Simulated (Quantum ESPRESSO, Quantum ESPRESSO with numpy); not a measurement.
# MgSe: deformation potentials from strained cells, part 2 of 2

Aim: how do the band edges of MgSe move and split under small strains?

Quantum ESPRESSO 7.5; DFT PBEsol, scalar-relativistic, plane waves, PseudoDojo norm-conserving pseudopotentials.

So far. Step 6 (Ground state of the strained cell: uniform, -1 %): The run ends at a pressure of 2.08 GPa. Step 8 (Ground state of the strained cell: along z, +1 %): The run ends at a pressure of -0.62 GPa.

The database entry behind the starting cell differs from later determinations by our own check (0.1 to 0.3 % short, probably kX units), so it need not match the best structure at ambient conditions.

### Step 10. Ground state of the strained cell: along z, -1 %

The opposite sign, so that central differences cancel the even orders.

The cell differs from the one that the last finished run ended in (a 3.874 → 3.835 Å, b 3.874 → 3.835 Å, α 60.2 → 59.8°, β 60.2 → 59.8°, γ 59.7 → 60.3°).

scf.in

```
&CONTROL
  calculation = 'scf'
  prefix      = 'x'
  outdir      = './tmp'
  pseudo_dir  = './pseudo'
  tprnfor     = .true.
  tstress     = .true.
/
&SYSTEM
  ibrav       = 0
  nat         = 2
  ntyp        = 2
  ecutwfc     = 86.0
  occupations = 'fixed'
  nbnd        = 15
/
&ELECTRONS
  conv_thr         = 1.0d-10
  mixing_beta      = 0.7
  electron_maxstep = 100
/
ATOMIC_SPECIES
 Mg     24.3050  Mg.upf
 Se     78.9710  Se.upf
CELL_PARAMETERS angstrom
     0.000000000    2.725500000    2.698245000
     2.725500000    0.000000000    2.698245000
     2.725500000    2.725500000    0.000000000
ATOMIC_POSITIONS crystal
 Mg     0.000000000   0.000000000   0.000000000
 Se     0.500000000   0.500000000   0.500000000
K_POINTS automatic
 8 8 8 0 0 0
```

The run is started by

```bash
$ OMP_NUM_THREADS=1 mpirun -n 4 pw.x -nk 4 -in scf.in > scf.out
```

Output:

```text
[banner, memory and clock lines left out]
Program PWSCF v.7.5

     Message from routine setup:
     using ibrav=0 with symmetry is DISCOURAGED, use correct ibrav instead

     G-vector sticks info

     bravais-lattice index     =            0
     lattice parameter (alat)  =       7.2475  a.u.
     unit-cell volume          =     270.5206 (a.u.)^3
     number of atoms/cell      =            2
     number of atomic types    =            2
     number of electrons       =        26.00
[...]
atom    2 type  2   force =     0.00000000    0.00000000    0.00000000

     Total force =     0.000000     Total SCF correction =     0.000000

     Computing stress (Cartesian axis) and pressure

          total   stress  (Ry/bohr**3)                   (kbar)     P=        6.76
   0.00002336  -0.00000000  -0.00000000            3.44       -0.00       -0.00
  -0.00000000   0.00002336   0.00000000           -0.00        3.44        0.00
   0.00000000  -0.00000000   0.00009111            0.00       -0.00       13.40

     XML data file, charge density, pseudopotentials, collected wavefunctions
[key lines of the parts left out:]
!    total energy              =    -361.01502791 Ry
convergence has been achieved in   8 iterations
```

It took 7.8 s on 4 MPI ranks of Intel Xeon 6975P-C (Granite Rapids), shared host; peak memory 0.32 GiB.

The run ends at a pressure of 0.68 GPa.

### Step 11. Strained cell: along z, -1 %

bands.in

```
&CONTROL
  verbosity = 'high'
  calculation = 'bands'
  prefix      = 'x'
  outdir      = './tmp'
  pseudo_dir  = './pseudo'
/
&SYSTEM
  nbnd = 21
  ibrav       = 0
  nat         = 2
  ntyp        = 2
  ecutwfc     = 86.0
  occupations = 'fixed'
/
&ELECTRONS
  diago_full_acc = .true.
  diago_thr_init = 1.0d-9
  conv_thr         = 1.0d-10
  mixing_beta      = 0.7
  electron_maxstep = 100
/
ATOMIC_SPECIES
 Mg     24.3050  Mg.upf
 Se     78.9710  Se.upf
CELL_PARAMETERS angstrom
     0.000000000    2.725500000    2.698245000
     2.725500000    0.000000000    2.698245000
     2.725500000    2.725500000    0.000000000
ATOMIC_POSITIONS crystal
 Mg     0.000000000   0.000000000   0.000000000
 Se     0.500000000   0.500000000   0.500000000
K_POINTS crystal
 4
   0.000000000  0.500000000  0.500000000 1
   0.500000000  0.000000000  0.500000000 1
   0.500000000  0.500000000  0.000000000 1
   0.000000000  0.000000000  0.000000000 1
```

The run is started by

```bash
$ OMP_NUM_THREADS=1 mpirun -n 4 pw.x -nk 4 -in bands.in > bands.out
```

Output:

```text
[banner, memory and clock lines left out]
Program PWSCF v.7.5

     Atomic positions and unit cell read from directory:
     ./tmp/x.save/

     Message from routine setup:
     using ibrav=0 with symmetry is DISCOURAGED, use correct ibrav instead

     G-vector sticks info

     bravais-lattice index     =            0
     lattice parameter (alat)  =       7.2475  a.u.
     unit-cell volume          =     270.5206 (a.u.)^3
     number of atoms/cell      =            2
     number of atomic types    =            2
     number of electrons       =        26.00
[...]
k = 0.0000 0.7036 0.0000 (  3644 PWs)   bands (ev):

   -66.8831 -38.2168 -38.2145 -38.2080 -38.2071 -38.2056 -33.8307 -33.8286
[...]
20.1989  20.4963  20.9017  24.0614  24.3776

          k = 0.0000 0.0000 0.7107 (  3636 PWs)   bands (ev):

[...]
20.2888  20.2888  20.9182  24.0794  24.0794

          k = 0.0000 0.0000 0.0000 (  3679 PWs)   bands (ev):

   -66.8833 -38.2170 -38.2145 -38.2078 -38.2078 -38.2063 -33.8273 -33.8273
   -33.8248  -4.9151   8.0800   8.1317   8.1317  10.6770  15.4601  15.4601
    15.5556  18.0774  18.2350  18.9431  19.2860

     XML data file, pseudopotentials, collected wavefunctions
```

Wall time 1.4 s (4 MPI ranks); peak memory 0.32 GiB; 4.5 s of CPU time.

From the highest filled level of the list; bands 1 to 13 are filled. Levels at the listed points:

```
 k1   k2   k3  band 11 (eV)  band 12 (eV)  band 13 (eV)  band 14 (eV)  band 15 (eV)  band 16 (eV)
  0  0.5  0.5        -4.375         -1.87        -1.779         1.788         3.838         11.67
0.5    0  0.5        -4.375         -1.87        -1.779         1.788         3.838         11.67
0.5  0.5    0        -4.366         -1.87         -1.87         1.741           3.8         11.77
  0    0    0       -0.0516             0             0         2.545         7.328         7.328
```

### Step 12. Ground state of the strained cell: shear along [111], +1 %

A shear along [111] gives the trigonal potential and C44.

The cell differs from the one that the last finished run ended in (a 3.835 → 3.893 Å, b 3.835 → 3.893 Å, c 3.854 → 3.893 Å, α 59.8 → 58.7°, β 59.8 → 58.7°, γ 60.3 → 58.7°).

Changes to scf.in since step 10:

```diff
@@ -25,5 +25,5 @@
 CELL_PARAMETERS angstrom
-     0.000000000    2.725500000    2.698245000
-     2.725500000    0.000000000    2.698245000
-     2.725500000    2.725500000    0.000000000
+     0.054510000    2.752755000    2.752755000
+     2.752755000    0.054510000    2.752755000
+     2.752755000    2.752755000    0.054510000
 ATOMIC_POSITIONS crystal
```

The run is started by

```bash
$ OMP_NUM_THREADS=1 mpirun -n 4 pw.x -nk 4 -in scf.in > scf.out
```

Output:

```text
[banner, memory and clock lines left out]
Program PWSCF v.7.5

     Message from routine setup:
     using ibrav=0 with symmetry is DISCOURAGED, use correct ibrav instead

     G-vector sticks info

     bravais-lattice index     =            0
     lattice parameter (alat)  =       7.3574  a.u.
     unit-cell volume          =     273.1717 (a.u.)^3
     number of atoms/cell      =            2
     number of atomic types    =            2
     number of electrons       =        26.00
[...]
atom    2 type  2   force =     0.00000000   -0.00000000   -0.00000000

     Total force =     0.000000     Total SCF correction =     0.000000

     Computing stress (Cartesian axis) and pressure

          total   stress  (Ry/bohr**3)                   (kbar)     P=        0.20
   0.00000136  -0.00006020  -0.00006020            0.20       -8.86       -8.86
  -0.00006020   0.00000136  -0.00006020           -8.86        0.20       -8.86
  -0.00006020  -0.00006020   0.00000136           -8.86       -8.86        0.20

     XML data file, charge density, pseudopotentials, collected wavefunctions
[key lines of the parts left out:]
!    total energy              =    -361.01466605 Ry
convergence has been achieved in   8 iterations
```

Wall time 8.7 s (4 MPI ranks); peak memory 0.32 GiB.

The run ends at a pressure of 0.02 GPa.

### Step 13. Strained cell: shear along [111], +1 %

Changes to bands.in since step 11:

```diff
@@ -26,5 +26,5 @@
 CELL_PARAMETERS angstrom
-     0.000000000    2.725500000    2.698245000
-     2.725500000    0.000000000    2.698245000
-     2.725500000    2.725500000    0.000000000
+     0.054510000    2.752755000    2.752755000
+     2.752755000    0.054510000    2.752755000
+     2.752755000    2.752755000    0.054510000
 ATOMIC_POSITIONS crystal
```

The run is started by

```bash
$ OMP_NUM_THREADS=1 mpirun -n 4 pw.x -nk 4 -in bands.in > bands.out
```

Output:

```text
[banner, memory and clock lines left out]
Program PWSCF v.7.5

     Atomic positions and unit cell read from directory:
     ./tmp/x.save/

     Message from routine setup:
     using ibrav=0 with symmetry is DISCOURAGED, use correct ibrav instead

     G-vector sticks info

     bravais-lattice index     =            0
     lattice parameter (alat)  =       7.3574  a.u.
     unit-cell volume          =     273.1717 (a.u.)^3
     number of atoms/cell      =            2
     number of atomic types    =            2
     number of electrons       =        26.00
[...]
k =-0.0071 0.7144-0.0071 (  3682 PWs)   bands (ev):

   -67.0307 -38.3339 -38.3334 -38.3314 -38.3159 -38.3153 -33.9779 -33.9762
[...]
20.1081  20.2375  20.7163  23.7623  23.9998

          k =-0.0071-0.0071 0.7144 (  3682 PWs)   bands (ev):

[...]
20.1081  20.2375  20.7163  23.7623  23.9998

          k = 0.0000 0.0000 0.0000 (  3677 PWs)   bands (ev):

   -67.0309 -38.3337 -38.3337 -38.3318 -38.3160 -38.3160 -33.9749 -33.9749
   -33.9687  -4.9882   7.7889   8.0869   8.0869  10.4646  15.0640  15.5332
    15.5332  18.0173  18.0173  18.7461  19.2117

     XML data file, pseudopotentials, collected wavefunctions
```

Run time: 1.4 s. Hardware: 4 MPI ranks; peak memory 0.32 GiB.

From the highest filled level of the list; bands 1 to 13 are filled. Levels at the listed points:

```
 k1   k2   k3  band 11 (eV)  band 12 (eV)  band 13 (eV)  band 14 (eV)  band 15 (eV)  band 16 (eV)
  0  0.5  0.5        -4.402        -2.023         -1.77         1.663         3.783         11.38
0.5    0  0.5        -4.402        -2.023         -1.77         1.663         3.783         11.38
0.5  0.5    0        -4.402        -2.023         -1.77         1.663         3.783         11.38
  0    0    0       -0.2979             0             0         2.378         6.977         7.446
```

### Step 14. Ground state of the strained cell: shear along [111], -1 %

The opposite sign, so that central differences cancel the even orders.

The cell differs from the one that the last finished run ended in (a 3.893 → 3.816 Å, b 3.893 → 3.816 Å, c 3.893 → 3.816 Å, α 58.7 → 61.3°, β 58.7 → 61.3°, γ 58.7 → 61.3°).

Changes to scf.in since step 12:

```diff
@@ -25,5 +25,5 @@
 CELL_PARAMETERS angstrom
-     0.054510000    2.752755000    2.752755000
-     2.752755000    0.054510000    2.752755000
-     2.752755000    2.752755000    0.054510000
+    -0.054510000    2.698245000    2.698245000
+     2.698245000   -0.054510000    2.698245000
+     2.698245000    2.698245000   -0.054510000
 ATOMIC_POSITIONS crystal
```

The run is started by

```bash
$ OMP_NUM_THREADS=1 mpirun -n 4 pw.x -nk 4 -in scf.in > scf.out
```

Output:

```text
[banner, memory and clock lines left out]
Program PWSCF v.7.5

     Message from routine setup:
     using ibrav=0 with symmetry is DISCOURAGED, use correct ibrav instead

     G-vector sticks info

     bravais-lattice index     =            0
     lattice parameter (alat)  =       7.2117  a.u.
     unit-cell volume          =     273.1706 (a.u.)^3
     number of atoms/cell      =            2
     number of atomic types    =            2
     number of electrons       =        26.00
[...]
atom    2 type  2   force =    -0.00000000    0.00000000    0.00000000

     Total force =     0.000000     Total SCF correction =     0.000000

     Computing stress (Cartesian axis) and pressure

          total   stress  (Ry/bohr**3)                   (kbar)     P=        0.20
   0.00000136   0.00005670   0.00005670            0.20        8.34        8.34
   0.00005670   0.00000136   0.00005670            8.34        0.20        8.34
   0.00005670   0.00005670   0.00000136            8.34        8.34        0.20

     XML data file, charge density, pseudopotentials, collected wavefunctions
[key lines of the parts left out:]
!    total energy              =    -361.01467878 Ry
convergence has been achieved in   8 iterations
```

Run time: 8.6 s. Hardware: 4 MPI ranks; peak memory 0.32 GiB; 33 s of CPU time.

The run ends at a pressure of 0.02 GPa.

### Step 15. Strained cell: shear along [111], -1 %

Changes to bands.in since step 13:

```diff
@@ -26,5 +26,5 @@
 CELL_PARAMETERS angstrom
-     0.054510000    2.752755000    2.752755000
-     2.752755000    0.054510000    2.752755000
-     2.752755000    2.752755000    0.054510000
+    -0.054510000    2.698245000    2.698245000
+     2.698245000   -0.054510000    2.698245000
+     2.698245000    2.698245000   -0.054510000
 ATOMIC_POSITIONS crystal
```

The run is started by

```bash
$ OMP_NUM_THREADS=1 mpirun -n 4 pw.x -nk 4 -in bands.in > bands.out
```

Output:

```text
[banner, memory and clock lines left out]
Program PWSCF v.7.5

     Atomic positions and unit cell read from directory:
     ./tmp/x.save/

     Message from routine setup:
     using ibrav=0 with symmetry is DISCOURAGED, use correct ibrav instead

     G-vector sticks info

     bravais-lattice index     =            0
     lattice parameter (alat)  =       7.2117  a.u.
     unit-cell volume          =     273.1706 (a.u.)^3
     number of atoms/cell      =            2
     number of atomic types    =            2
     number of electrons       =        26.00
[...]
k = 0.0071 0.7002 0.0071 (  3690 PWs)   bands (ev):

   -67.0307 -38.3356 -38.3351 -38.3227 -38.3221 -38.3141 -33.9792 -33.9729
[...]
20.0766  20.2608  20.7153  23.7305  24.0589

          k = 0.0071 0.0071 0.7002 (  3690 PWs)   bands (ev):

[...]
20.0766  20.2608  20.7153  23.7305  24.0589

          k = 0.0000 0.0000 0.0000 (  3659 PWs)   bands (ev):

   -67.0309 -38.3355 -38.3355 -38.3228 -38.3228 -38.3145 -33.9768 -33.9708
   -33.9708  -4.9882   7.8938   7.8938   8.1744  10.4670  15.2011  15.2011
    15.7266  18.0176  18.0176  18.7504  19.1670

     XML data file, pseudopotentials, collected wavefunctions
```

Run time: 1.4 s. Hardware: 4 MPI ranks; peak memory 0.32 GiB; 4.6 s of CPU time.

From the highest filled level of the list; bands 1 to 13 are filled. Levels at the listed points:

```
 k1   k2   k3  band 11 (eV)  band 12 (eV)  band 13 (eV)  band 14 (eV)  band 15 (eV)  band 16 (eV)
  0  0.5  0.5        -4.489        -2.114        -1.854         1.575         3.696          11.3
0.5    0  0.5        -4.489        -2.114        -1.854         1.575         3.696          11.3
0.5  0.5    0        -4.489        -2.114        -1.854         1.575         3.696          11.3
  0    0    0       -0.2805       -0.2805             0         2.293         7.027         7.027
```

### Step 16. Deformation potentials

Levels of different cells share no zero. Differences between bands need none; single edges are taken against the potential at the nuclei and a deep semicore band.

This step: DFT PBEsol, scalar-relativistic, plane waves, PseudoDojo norm-conserving pseudopotentials (Quantum ESPRESSO with numpy post-processing).

Numbers from this step:

```
bulk modulus                            : 65 GPa
conduction volume potential             : 0.034 eV, from the deepest semicore band
valence volume potential                : 1.608 eV, from the deepest semicore band
C11                                     : 126.9 GPa
C12                                     : 33.9 GPa
C44                                     : 43 GPa
shear deformation potential b           : 1.681 eV (Bir-Pikus, valence band at Γ)
shear deformation potential d           : -5.566 eV (Bir-Pikus, valence band at Γ)
Ξu of the X valleys                     : 4.644 eV, Herring-Vogt Xi_u of that conduction valley
effective acoustic potentials           : 3.16, 7.33 eV, electrons and holes, as the scattering model takes them: the volume part, with a shear part where a uniaxial potential or b and d were obtained; below cubic symmetry the r.m.s. over the strain directions that were run, each counted once
volume deformation potential of the gap : -1.573 eV, dE_gap/dlnV
pressure coefficient of the gap         : 24.2 meV/GPa
```

Central differences at +-0.01; hydro per unit volume strain; trig: xy = yz = xz; mean over a degenerate set; potential at the nuclei: smooth potential under a Gaussian of 0.2 Å, mean over atoms; neither reference gives absolute potentials. Deformation, by row:

```
strain        band  point  kx (Å⁻¹)  ky (Å⁻¹)  kz (Å⁻¹)  dE/d(strain), from the electrostatic potential at the nuclei (eV)  the same from the deepest semicore band (eV)  lowest branch less the mean (eV)  highest branch less the mean (eV)
 hydro  conduction      X    -1.153         0         0                                                             -1.242                                         0.034                                 -                                  -
 hydro     valence      Γ         0         0         0                                                              0.331                                         1.608                                 0                                  0
    zz  conduction      X    -1.153         0         0                                                             -2.793                                        -1.513                                 -                                  -
    zz  conduction      X         0         0    -1.153                                                              1.851                                          3.13                                 -                                  -
    zz     valence      Γ         0         0         0                                                               0.33                                          1.61                            -1.681                              3.362
  trig  conduction      X    -1.153         0         0                                                               0.02                                         0.021                                 -                                  -
  trig     valence      Γ         0         0         0                                                              0.012                                         0.013                            -19.28                              9.641
```

One per cent more volume, by uniform scaling, moves the gap of 1.77 eV by -16 meV.

### Step 17. Results

| Item | Value |
| --- | --- |
| bulk modulus | 65 GPa |
| conduction volume potential | 0.034 eV, from the deepest semicore band |
| valence volume potential | 1.608 eV, from the deepest semicore band |
| C11 | 126.9 GPa |
| C12 | 33.9 GPa |
| C44 | 43 GPa |
| shear deformation potential b | 1.681 eV (Bir-Pikus, valence band at Γ) |
| shear deformation potential d | -5.566 eV (Bir-Pikus, valence band at Γ) |
| Ξu of the X valleys | 4.644 eV, Herring-Vogt Xi_u of that conduction valley |
| effective acoustic potentials | 3.16, 7.33 eV, electrons and holes, as the scattering model takes them: the volume part, with a shear part where a uniaxial potential or b and d were obtained; below cubic symmetry the r.m.s. over the strain directions that were run, each counted once |
| volume deformation potential of the gap | -1.573 eV, dE_gap/dlnV |
| pressure coefficient of the gap | 24.2 meV/GPa |

**Reading.** The gap changes by -1.57 eV per unit of uniform volume strain, and by 24 meV per GPa of hydrostatic pressure. Uniform shrinking of the cell opens the gap. A stretch along a cube axis splits the equivalent conduction valleys, which repopulates them and changes the conductivity mass. Differences between bands need no reference. Shifts of a single edge depend on the reference, and neither one used here is absolute. Spin–orbit coupling is left out, which can shift and split bands of the heavier elements.

[Launcher and loader lines and one remark on files are left out of these logs.]

[Logs are printed without paths, hosts, clocks, repeated set-up lines and the standing remarks that a program may print on its own settings, such as how far it seeks lower states.]

[Hosts, paths, dates, database ids (printed as entryN), source tags and the programs' standing remarks are cut or masked in the printed files.]
